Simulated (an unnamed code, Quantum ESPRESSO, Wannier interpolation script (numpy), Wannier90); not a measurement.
# Berry curvature and Hall response of NaTiS2, part 4 of 4

How large a transverse current does the Berry curvature of NaTiS2 drive, and how does it follow the filling?

Quantum ESPRESSO and Wannier90; PBEsol, plane waves, spinors with spin–orbit coupling; Wannier interpolation.

So far. Step 10 (Berry-phase sums): On the meshes from coarse to fine the spin Hall component z:xy at 300 K reads 25, -30 and -30 (hbar/e) S/cm. The last step changes it by under 1 %.

## (11) Spin Hall conductivity by postw90

Level of this step: PBEsol plane-wave DFT on spinors with spin-orbit coupling, PseudoDojo norm-conserving fully relativistic potentials; Wannier interpolation, rigid bands, intrinsic parts; majority spin along the axis (Wannier90).

postw90 gives one component by its own formula, as a check of size and sign.

w.win

```
(the same file with)
berry = true
berry_task = shc
shc_method = qiao
berry_kmesh = 24 24 24
shc_alpha = 3
shc_beta = 1
shc_gamma = 2
kubo_adpt_smr = false
kubo_smr_fixed_en_width = 0.05
fermi_energy_min = 8.0153
fermi_energy_max = 10.0153
fermi_energy_step = 0.1
```

The run is started by

```
OMP_NUM_THREADS=1 mpirun -n 4 postw90.x w > shc.out
```

The log of the run:

```text
[excerpt: banners, tables of k-points and intermediate centres left out]
                                    SYSTEM
                                    ------
                              Lattice Vectors (Ang)
                    a_1     1.734500   1.001414   6.860000
                    a_2    -1.734500   1.001414   6.860000
                    a_3     0.000000  -2.002828   6.860000
                   Unit Cell Volume:      71.49297  (Ang^3)
                        Reciprocal-Space Vectors (Ang^-1)
                    b_1     1.811238   1.045719   0.305305
                    b_2    -1.811238   1.045719   0.305305
                    b_3    -0.000000  -2.091438   0.305305
 *----------------------------------------------------------------------------*
 |   Site       Fractional Coordinate          Cartesian Coordinate (Ang)     |
 +----------------------------------------------------------------------------+
 | na   1   0.50000   0.50000   0.50000   |    0.00000   0.00000  10.29000    |
 | ti   1   0.00000   0.00000   0.00000   |    0.00000   0.00000   0.00000    |
 | s    1   0.27400   0.27400   0.27400   |    0.00000  -0.00000   5.63892    |
 | s    2   0.72600   0.72600   0.72600   |    0.00000  -0.00000  14.94108    |
 *----------------------------------------------------------------------------*
 *-------------------------------- POSTW90 -----------------------------------*
 |  Number of Wannier Functions               :                28             |
 |  Number of electrons per state             :                 1             |
 |  Scissor shift applied to conduction bands :             0.000             |
 |  Number of valence bands                   :       not defined             |
 |  Fermi energy     :      21 steps from    8.015 to   10.015 eV             |
[... cut ...]
 | Completeness relation is fully satisfied [Eq. (B1), PRB 56, 12847 (1997)]  |
 +----------------------------------------------------------------------------+
 |                  b_k Vectors (Ang^-1) and Weights (Ang^2)                  |
 |                  ----------------------------------------                  |
 |            No.         b_k(x)      b_k(y)      b_k(z)        w_b           |
 |            ---        --------------------------------     --------        |
 +----------------------------------------------------------------------------+
 |                           b_k Directions (Ang^-1)                          |
 |                           -----------------------                          |
 |            No.           x           y           z                         |
 |            ---        --------------------------------                     |
 +----------------------------------------------------------------------------+
 Reading restart information from file w.chk :
 written on   at 20:26:15 ... done
 Reading overlaps from w.mmn in get_AA_R
 Computed and read Wannier centres different. This can happen for guiding_centres=T
 Reading spin matrices from w.spn in get_SS_R : Created
 Reading spin matrices from w.spn in get_SHC_R : Created
 Reading overlaps from w.mmn in get_SHC_R
 Properties calculated in module  b e r r y
   * Spin Hall Conductivity
     Qiao's SHC (Phys.Rev.B 98.214402)
     Fermi energy scan
 Calculation started
   k-points       wall      diff
 Interpolation grid: 24 24 24
 Using fixed smearing
       fixed smearing width    0.050 eV
 Output data files related to Spin Hall conductivity:
   * w-shc-fermiscan.dat
 All done: postw90 exiting
```

The component asked for, y:zx, has its spin off the axis of the moments.

T = 0 K, mesh [24, 24, 24]. Spin Hall conductivity, y:zx against shift of the Fermi energy, zero at the Fermi energy typed for the model:

```
shift of the Fermi energy (eV)  spin Hall conductivity, y:zx ((hbar/e) S/cm)
                        -1.000                                         -12.2
                        -0.900                                         -12.2
                        -0.800                                           -12
                        -0.700                                         -11.4
                        -0.600                                         -10.3
                        -0.500                                          -9.5
                        -0.400                                          -8.9
                        -0.300                                            -9
                        -0.200                                          -9.6
                        -0.100                                           8.3
                         0.000                                           1.9
                         0.100                                         -15.4
                         0.200                                         -74.5
                         0.300                                          -5.3
                         0.400                                          36.6
                         0.500                                         -38.5
                         0.600                                            -8
                         0.700                                          -5.5
                         0.800                                          -3.3
                         0.900                                          77.7
                         1.000                                          98.7
```

The scan is centred on the Fermi energy typed for the model. At zero temperature and on this coarse mesh it is a rough check: at zero shift it gives 1.9, and the dense sum at 300 K gave -23.2 for this component. The two also damp close pairs of states differently (0.05 and 0.02 eV), which matters where spin–orbit splittings are that small.

## (12) Summary of results

| Property | Result |
| --- | --- |
| state | ferromagnetic |
| anomalous Hall conductivity at 300 K (yz, zx, xy) | 0, 0, 53 S/cm |
| anomalous Nernst conductivity at 300 K | 0, 0, 0.36 A/(m K), in doubt |
| spin Hall conductivity z:xy (spin:current,field) at 300 K | -30 (hbar/e) S/cm |
| Wannier functions | 28, miss along the path 41 meV r.m.s. near the Fermi energy |

What this shows: At 300 K the intrinsic Hall conductivity along the spin axis is 53 S/cm (in doubt, see below). The spin Hall conductivity z:xy is -30 (hbar/e) S/cm (in doubt, see below). Within ±1.0 eV this spin Hall component is largest in size, about -101, with the Fermi energy shifted by 0.80 eV; away from zero shift the mesh wasn't checked. In doubt: the Hall value (not converged in the mesh), the Nernst value (not checked against a second model) and the spin Hall value (the coarsest mesh lies far off, so two meshes alone agree; on the coarsest mesh the averaging over the point group removed a part that isn't small against it). A shift of the Fermi energy by ±0.1 eV moves the largest component between 21.8 and 65.2 S/cm, so doping, disorder or another functional can change it much. The curvature is concentrated in small spots (up to 1008 Å² on the map), which is why the sums need dense meshes. The search found 17 touching points with a Chern number within 0.2 eV of the Fermi energy; their charges sum to +1, so the list is not whole. In the results only the spin Hall component with the spin along the moments is given; where spin–orbit splittings are small, it also hangs on the damping of close pairs (0.02 eV here). Only the intrinsic part is computed; wherever there are carriers, scattering adds side-jump and skew parts of either sign. The typed magnetic state was kept; it was not shown to be the lowest, and a real sample may order otherwise.

[Logs and program files are shortened in this print: banners, set-up blocks, solver, clock and traceback lines can be left out without a mark of their own.]

[Logs are printed without paths, hosts, clocks, repeated set-up lines and the standing remarks that a program may print on its own settings, such as how far it seeks lower states.]

[Hosts, paths, dates, database ids (printed as entryN), source tags and the programs' standing remarks are cut or masked in the printed files.]

[Where a cell is said to come from a database of computed structures, the database is the Materials Project.]

[Lattice constants of own cells that a recipe calls measured were typed without a cited source.]

[This study's Quantum ESPRESSO runs used version 7.5.]
